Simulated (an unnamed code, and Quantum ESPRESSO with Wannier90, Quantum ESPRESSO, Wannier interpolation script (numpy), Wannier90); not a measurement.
## Do two codes agree on the Hall response of Ni?

The same cell of Ni goes through two programs. Which numbers are robust?

Method: PBE, plane waves, spinors with spin–orbit coupling; Wannier interpolation, in the unnamed code, and Quantum ESPRESSO with Wannier90.

**What experiment says.** Anomalous Hall conductivity: -646 S/cm (counted along the magnetisation); bulk nickel, as quoted in X. Wang, D. Vanderbilt, J. R. Yates and I. Souza, arXiv:0708.0858 (2007), Table II.

**1. The structure**

It takes space group Fm-3m (No. 225, cubic). Conventional cell: a = 3.524 Å, b = 3.524 Å, c = 3.524 Å, α = 90.00°, β = 90.00°, γ = 90.00°. Nearest to Ni lie 12 Ni at 2.49 Å.

The cell is taken from the Crystallography Open Database. 

**2. The state with spin–orbit coupling, the unnamed code**

Anomalous and spin Hall currents need spin–orbit coupling here, so the states are spinors from the start. The run fixes the density and the energy scale for the windows of the Wannier step. With the coupling on, the direction of the moments lowers the symmetry and decides which components may be finite. A path through the zone is solved too, as a test for the model.

Starting order: parallel moments, majority spin along (0.00, 0.00, 1.00).

File input.yaml:

```yaml
crystal:
  lattice:
    - [0.0, 1.761935, 1.761935]
    - [1.761935, 0.0, 1.761935]
    - [1.761935, 1.761935, 0.0]
  atoms:
    - { symbol: Ni, position: [0.0, 0.0, 0.0], spin: 0.8, spin_axis: [0.0, 0.0, 1.0] }
kpoints:
  mp_grid: { grid: [10, 10, 10] }
  band_path:
    path:
      - [0.0, 0.0, 0.0]
      - [0.5, 0.0, 0.5]
      - [0.625, 0.25, 0.625]
      - [0.375, 0.375, 0.75]
      - [0.0, 0.0, 0.0]
      - [0.5, 0.5, 0.5]
    npoints: 15
scf:
  occupations: { method: fermi_dirac, width: 0.05 }
  n_extra_bands: 10
  max_iter: 120
hamiltonian:
  xc: pbe
  pseudopotentials: { kind: nc_fr }
magnetization:
  noncollinear: true
  spin_orbit: true
basis:
  ecutwfc: 1070.0
output:
  write_bands: true
  eigenvalues: true
checkpoint:
  write: ck
```

On the command line:

```bash
$ dft run input.yaml --threads 16 --pin off --max-ram 30720MiB --backend cpu --events-out ev --progress --plain --runs-dir out
```

Numbers of over 12 decimals in the logs are rounded to 6 here.

What it wrote:

```text
Warning: basis.ecutwfc = 1070 eV is below the records' recommended 1333.357926 eV, and the density's cutoff is lower with it unless basis.ecutrho_ratio is high enough to keep the records' density cutoff: compare with a run at a higher cutoff
scf.n_extra_bands = 10 over 18 filled bands (N_el = 18.0): the run solves 28 bands
Engine: dft, aarch64-unknown-linux-gnu
Pseudopotentials: kind: nc_fr
[...]
k-point 0: bands = [... 14 lower, 16.8228, 16.8600, 17.1504, 17.1661, 17.8614, 17.8662, 41.8138, 41.9906, ... 6 higher]
  k-point 1: bands = [... 14 lower, 16.8575, 16.9335, 17.1196, 17.1459, 17.8243, 17.8399, 40.1952, 40.1966, ... 6 higher]
  k-point 2: bands = [... 14 lower, 16.9442, 17.0571, 17.1065, 17.1618, 17.8402, 17.8911, 35.2391, 35.3599, ... 6 higher]
  k-point 101: bands = [... 14 lower, 17.9289, 18.6072, 18.8655, 18.9770, 20.7722, 20.8333, 27.5688, 27.8548, ... 6 higher]
[key lines of the parts left out:]
SCF converged after 11 iterations
Magnetization: |M| = 0.7236 μB,  M = (+0.0000, +0.0000, +0.7236) μB
Free energy (F): -4565.089492 eV
Fermi energy:    18.504605 eV
```

It took 5.6 s on 16 threads of Arm Neoverse N1, shared host; peak memory 0.7 GiB; 79 s of CPU time.

This step gave:

```yaml
fermi_energy: 18.50 eV
magnetization: 0.7236 μB
```

The run ends ferromagnetic, in the typed pattern.

The cutoff lies under the one recommended for these potentials, to save time; total energies need not be converged at it.

**3. Wannier functions**

The dense sums are done on a tight-binding model made from this coarse mesh. The frozen window covers the Fermi energy, where the model has to be best; the outer window reaches high to give the trial orbitals states to project on.

Trial orbitals: Ni 4s, Ni 4p and Ni 3d (18 spinor functions). The windows are counted from the Fermi energy of the run before: outer to 48.0 eV above it, frozen to 3.0 eV.

input.yaml, the sections that differ from step 2:

```yaml
kpoints:
  mp_grid: { grid: [10, 10, 10] }
checkpoint:
  read: ck
  post_process_only: true
output:
  wannier:
    kmesh: [7, 7, 7]
    projections:
      - { species: Ni, l: s, shell: 4 }
      - { species: Ni, l: p, shell: 4 }
      - { species: Ni, l: d, shell: 3 }
    seedname: w
    disentanglement: { window: [9.21, 66.5], frozen_window: [9.21, 21.5] }
# crystal, scf, hamiltonian, magnetization, basis: as in step 2
```

What it wrote:

```text
[...]
Ni: the file doesn't list 4p, so it is added from the neutral free atom
[...]
Crystal: 1 atoms, lattice volume = 10.940 Å³
Basis set: ecut = 1070 eV, 893 PW (Γ)
Bands: 28, of which v1, the nominal top of the filled ones, is band 18 counted from 1 (17 counted from 0)
Symmetry: 8 space group operations + 8 with time reversal
[...]
k-points: 102 of 1000 (time reversal used)
[...]
--- Band table (eV; the first three rows and the last of 102) ---
  k-point 0: bands = [... 14 lower, 16.8228, 16.8600, 17.1504, 17.1661, 17.8614, 17.8662, 41.8138, 41.9906, ... 6 higher]
  k-point 1: bands = [... 14 lower, 16.8575, 16.9335, 17.1196, 17.1459, 17.8243, 17.8399, 40.1952, 40.1966, ... 6 higher]
  k-point 2: bands = [... 14 lower, 16.9442, 17.0571, 17.1065, 17.1618, 17.8402, 17.8911, 35.2391, 35.3599, ... 6 higher]
  k-point 101: bands = [... 14 lower, 17.9289, 18.6072, 18.8655, 18.9770, 20.7722, 20.8333, 27.5688, 27.8548, ... 6 higher]
[key lines of the parts left out:]
Magnetization: |M| = 0.7236 μB,  M = (-0.0000, -0.0000, +0.7236) μB
Free energy (F): -4565.089492 eV
Fermi energy:    18.504605 eV
```

Run time: 16 s. Hardware: 16 threads; peak memory 1.1 GiB; 2.5 min of CPU time.

The run warns that some states missed the solver's threshold; the test on the path below shows whether that reached the model.

The run wrote the overlaps, projections and energies for the next step.

**4. Interpolation on dense meshes**

The Berry curvature peaks sharply where spin–orbit coupling splits states near the Fermi energy, so the sum is repeated on finer meshes, and a temperature smooths the occupation step.

A script picks the subspace from the projections, lowers the spread by a short descent, and takes spin and orbital operators from the orthonormalised projections. Pairs of states closer than 0.02 eV are damped in the spin and orbital sums (the key broadening serves the optics alone). Meshes are rounded to multiples of the Wannier mesh, and the results are averaged over the point group, which imposes its zeros and equalities. The tops of the windows are set anew from the energies on the Wannier mesh. Vectors are given as (σ_yz, σ_zx, σ_xy). The axis is that of the majority spin, which the programs print as a positive magnetization (up less down electrons); the magnetic moment of electrons points against their spin, so papers that count along it give the other sign.

File berry.in:

```
seed = w
model = projections
fermi_energy = 18.50460
temperature = 300
threads = 16
electrons = 10
moments = 0.000 0.000 0.737
meshes = 49 49 49  105 105 105  154 154 154
reduce_mesh = true
outer_window = 9.21 59.97
frozen_window = 9.21 21.50
subspace_iterations = 15
spread_steps = 150
start = atomic
broadening = 0.1
plane = -0.0 -0.5 -0.5  0 1 0  0 0 1
plane_points = 61
node_window = 0.2
node_mesh = 14
tight_binding_limit = true
bands_file = bands.tsv
path = 0 0 0  0.5 0 0.5  0.625 0.25 0.625  0.375 0.375 0.75  0 0 0  0.5 0.5 0.5
check_window = 1.5
```

On the command line:

```bash
$ python berry.py berry.in
```

What it wrote:

```text
Wannier interpolation of Berry-phase quantities

 bands 46, functions 18, k-points 343 (7 7 7), neighbours 8
 states in the outer window: 22 to 36; frozen: 10 to 12
 subspace: Omega_I = 10.5039 A^2 after 15 iterations; least singular value of the projections 8.38e-02; spread descent 16 steps; share on the trial orbitals 0.9931
 total spread 17.1155 A^2
   n      centre (A)                     spread (A^2)
   1    0.0000    0.0000    0.0000     1.3766
   2    0.0000    0.0000    0.0000     1.3878
   3    0.0000    0.0000    0.0000     1.7118
   4    0.0000    0.0000    0.0000     1.7267
   5    0.0000    0.0000    0.0000     1.7118
   6    0.0000    0.0000    0.0000     1.7267
[...]
sums are averaged over 16 operations of the point group (8 with time reversal)
 Fermi level of the model for 10 electrons at 300 K: 18.5199 eV (+15 meV from the typed one)

 bands on the path within 1.5 eV of the Fermi level: miss against the run's own, r.m.s. 12.5 meV, largest 102 meV (720 levels)
 model ready after 16 s

 anomalous Hall conductivity at the Fermi level (S/cm)
   mesh            T = 0: yz          zx          xy    |  T: yz          zx          xy       seconds   points summed
   49   49   49          0.0         0.0      2480.9  |         0.0         0.0      2185.9      11.0    117649
  105  105  105          0.0         0.0      2402.6  |         0.0         0.0      2223.7       9.2     98784
  154  154  154          0.0         0.0      2513.6  |         0.0         0.0      2192.4      25.6    286062
 mesh 49 49 49: spin Hall z:xy x:yz y:zx    1264.1    2240.8    2069.2; orbital    1040.9    1279.1    1228.6; Nernst   0.000   0.000   0.960
 mesh 105 105 105: spin Hall z:xy x:yz y:zx    1286.1    2221.4    2055.5; orbital    1049.6    1291.3    1224.6; Nernst   0.000   0.000   0.958
 mesh 154 154 154: spin Hall z:xy x:yz y:zx    1270.2    2222.5    2056.4; orbital    1056.1    1289.5    1215.8; Nernst   0.000   0.000   0.948
 without the off-diagonal position elements, mesh 105 105 105, at T:         0.0         0.0      2223.4
 largest part removed by the averaging on the shifted mesh 49 49 49 (noise of model and mesh): ahc 40, shc 27, ohc 51

 at the Fermi level, T = 300 K: states below 10.000, density of states 1.646 /eV a cell
 anomalous Nernst conductivity yz zx xy (A/(m K)):     0.000     0.000     0.948
 plasma energies xx yy zz (eV):    6.704    6.704    6.680
 spin moment of the model (muB):    0.000    0.000    0.675
 orbital moment about the atoms (muB):   0.0000   0.0000   0.0567
 spin Hall conductivity ((hbar/e) S/cm); rows current, columns field
   x         0.0        0.0        0.0
             0.0        0.0     2222.5
             0.0    -2056.4        0.0
   y         0.0        0.0    -2222.5
             0.0        0.0        0.0
          2056.4        0.0        0.0
   z         0.0     1270.2        0.0
         -1270.2        0.0        0.0
             0.0        0.0        0.0
 orbital (atom-centred) Hall conductivity ((hbar/e) S/cm); rows current, columns field
   x         0.0        0.0        0.0
             0.0        0.0     1289.5
             0.0    -1215.8        0.0
   y         0.0        0.0    -1289.5
             0.0        0.0        0.0
          1215.8        0.0        0.0
   z         0.0     1056.1        0.0
         -1056.1        0.0        0.0
             0.0        0.0        0.0
[...]
curvature map on 61 x 61 points: largest |Omega| x y z (A^2)      685.6      517.7      518.1

 touching points of neighbouring bands within 0.2 eV: 35 found (15 s; the search isn't exhaustive)
    k (fractional)              lower band  E-EF (eV)  Chern number
   0.1043   0.1043  -0.2642       11      -0.019 line or unresolved
   0.4660   0.4663  -0.0678        8       0.029 line or unresolved
   0.4647   0.4675  -0.0677        8       0.029 line or unresolved
  -0.1043  -0.1043   0.2642       11      -0.019 line or unresolved
  -0.3556  -0.3556   0.0000       11      -0.065       -1
   0.3556   0.3556   0.0000       11      -0.065       +1
   0.3685   0.3685   0.2642       11      -0.019 line or unresolved
  -0.3685  -0.3685  -0.2642       11      -0.019 line or unresolved
  -0.1043  -0.3685   0.0000       11      -0.019 line or unresolved
  -0.3685  -0.1043   0.0000       11      -0.019 line or unresolved
   0.3774  -0.0098   0.3872       10       0.078       -1
  -0.0098   0.3774   0.3872       10       0.078       -1
   0.1043   0.3685   0.0000       11      -0.019 line or unresolved
   0.3685   0.1043   0.0000       11      -0.019 line or unresolved
   0.3759   0.3759   0.0000       10      -0.030       -1
   0.4655  -0.4667  -0.0013        8       0.029 line or unresolved
  -0.4667   0.4655  -0.0013        8       0.029 line or unresolved
  -0.3531  -0.0611  -0.4143        9      -0.189 line or unresolved
  -0.0611  -0.3531  -0.4143        9      -0.189 line or unresolved
   0.4513  -0.0487  -0.5000        8       0.014       -1
  -0.0487   0.4513  -0.5000        8       0.014       -1
  -0.4513   0.0487  -0.5000        8       0.014       +1
   0.0487  -0.4513  -0.5000        8       0.014       +1
   0.4696  -0.4630   0.0066        8       0.029 line or unresolved
  -0.4630   0.4696   0.0066        8       0.029 line or unresolved
  -0.3759  -0.3759   0.0000       10      -0.030       +1
  -0.0346  -0.3984  -0.3873        9      -0.108       -1
  -0.3984  -0.0346  -0.3873        9      -0.108       -1
  -0.0531   0.3611   0.3080        9      -0.142 line or unresolved
   0.3611  -0.0531   0.3080        9      -0.142 line or unresolved
  -0.4693  -0.4632   0.0674        8       0.029 line or unresolved
   0.3528   0.0614   0.4142        9      -0.190 line or unresolved
   0.0614   0.3528   0.4142        9      -0.190 line or unresolved
  -0.0063  -0.3831  -0.3894        8      -0.080 line or unresolved
  -0.3831  -0.0063  -0.3894        8      -0.080 line or unresolved

 done after 86 s
```

The job ended after 87 s (16 threads; peak memory 0.49 GiB).

The model follows the run's bands within 1.5 eV of the Fermi energy to 12 meV r.m.s. and 102 meV at worst, inside the 50 and 400 meV that were set as limits.

On the meshes from coarse to fine the Hall conductivity along the spin axis at 300 K reads 2186, 2224 and 2192 S/cm. The last step changes it by about 1 %, so at the Fermi energy the sum has settled for this model.

On the meshes from coarse to fine the spin Hall component z:xy at 300 K reads 1264, 1286 and 1270 (hbar/e) S/cm. The last step changes it by about 1 %, so at the Fermi energy the sum has settled for this model.

T = 300 K, mesh [154, 154, 154]. Anomalous Hall conductivity, xy against shift of the Fermi energy, zero at the neutral filling:

```
shift of the Fermi energy (eV)  anomalous Hall conductivity, xy (S/cm)
                         -1.50                                   -1360
                         -1.40                                    -669
                         -1.30                                    -573
                         -1.20                                    -801
                         -1.10                                   -1229
                         -1.00                                   -1753
                         -0.90                                   -2392
                         -0.80                                   -2738
                         -0.65                                   -1592
                         -0.55                                    -607
                         -0.45                                    -317
                         -0.35                                   -84.3
                         -0.25                                     223
                         -0.15                                     846
                         -0.05                                    2000
                          0.00                                    2192
                          0.05                                    1892
                          0.15                                    1376
                          0.25                                    1066
                          0.35                                     651
                          0.45                                     349
                          0.55                                     245
                          0.65                                     191
                          0.80                                     139
                          0.90                                     116
                          1.00                                    98.3
                          1.10                                    84.4
                          1.20                                    73.2
                          1.30                                    64.1
                          1.40                                    56.6
                          1.50                                    50.3
```

T = 300 K, mesh [154, 154, 154]. Table of spin Hall conductivity, z:xy by shift of the Fermi energy, zero at the neutral filling:

```
shift of the Fermi energy (eV)  spin Hall conductivity, z:xy ((hbar/e) S/cm)
                         -1.50                                          -640
                         -1.35                                          -506
                         -1.20                                          -230
                         -1.05                                         -17.4
                         -0.95                                           579
                         -0.80                                          1242
                         -0.65                                           385
                         -0.50                                           248
                         -0.35                                           307
                         -0.20                                           517
                         -0.05                                          1159
                          0.00                                          1270
                          0.05                                          1173
                          0.20                                           870
                          0.35                                           450
                          0.50                                           246
                          0.65                                           185
                          0.80                                           149
                          0.95                                           124
                          1.05                                           111
                          1.20                                          95.2
                          1.35                                            83
                          1.50                                          73.1
```

**5. The state with spin–orbit coupling, Quantum ESPRESSO**

The second program starts from the same cell and the same pattern of moments (typed as fractions of the valence charge, somewhat larger).

Starting order: parallel moments, majority spin along (0.00, 0.00, 1.00).

File scf.in:

```
&control
  calculation = 'scf', prefix = 'w', outdir = './tmp', pseudo_dir = './pseudo'
/
&system
  ibrav = 0, nat = 1, ntyp = 1
  ecutwfc = 83
  occupations = 'smearing', smearing = 'fd', degauss = 0.003675
  nbnd = 29
  noncolin = .true., lspinorb = .true.
  starting_magnetization(1) = 0.067, angle1(1) = 0.0000, angle2(1) = 0.0000
/
&electrons
  conv_thr = 1e-09, mixing_beta = 0.4, mixing_mode = 'plain', electron_maxstep = 100
/
CELL_PARAMETERS angstrom
 0.00000000 1.76193500 1.76193500
 1.76193500 0.00000000 1.76193500
 1.76193500 1.76193500 0.00000000
ATOMIC_SPECIES
 Ni 1.0 Ni.upf
ATOMIC_POSITIONS crystal
 Ni 0.00000000 0.00000000 0.00000000
K_POINTS automatic
 10 10 10 0 0 0
```

On the command line:

```bash
$ OMP_NUM_THREADS=1 mpirun -n 16 pw.x -nk 8 -in scf.in > scf.out
```

What it wrote:

```text
[excerpt: banner, timings and solver notes left out]
Program PWSCF v.7.5 starts
     bravais-lattice index     =            0
     lattice parameter (alat)  =       4.7087  a.u.
     unit-cell volume          =      73.8238 (a.u.)^3
     number of atoms/cell      =            1
     number of atomic types    =            1
     number of electrons       =        18.00
     number of Kohn-Sham states=           29
[...]
Called by *egterg:
     Called by h_psi:
     General routines
     Parallel routines
=------------------------------------------------------------------------------=
   JOB DONE.
=------------------------------------------------------------------------------=
=------------------------------------------------------------------------------=
   JOB DONE.
=------------------------------------------------------------------------------=
[key lines of the parts left out:]
total magnetization       =    -0.00    -0.00     0.72 Bohr mag/cell
!    total energy              =    -335.53391388 Ry
the Fermi energy is    18.5048 ev
convergence has been achieved in  10 iterations
```

Numbers from this step:

| Property | Result |
| --- | --- |
| Fermi energy | 18.50 eV |
| magnetization | 0, 0, 0.72 μB |
| absolute magnetization | 0.82 μB |

The run ends ferromagnetic, in the typed pattern.

(Part 1 of 2 ends here.)

[Logs and program files are shortened in this print: banners, set-up blocks, solver, clock and traceback lines can be left out without a mark of their own.]

[Logs are printed without paths, hosts, clocks, repeated set-up lines and the standing remarks that a program may print on its own settings, such as how far it seeks lower states.]

[Hosts, paths, dates, database ids (printed as entryN), source tags and the programs' standing remarks are cut or masked in the printed files.]

[Where a cell is said to come from a database of computed structures, the database is the Materials Project.]

[Lattice constants of own cells that a recipe calls measured were typed without a cited source.]
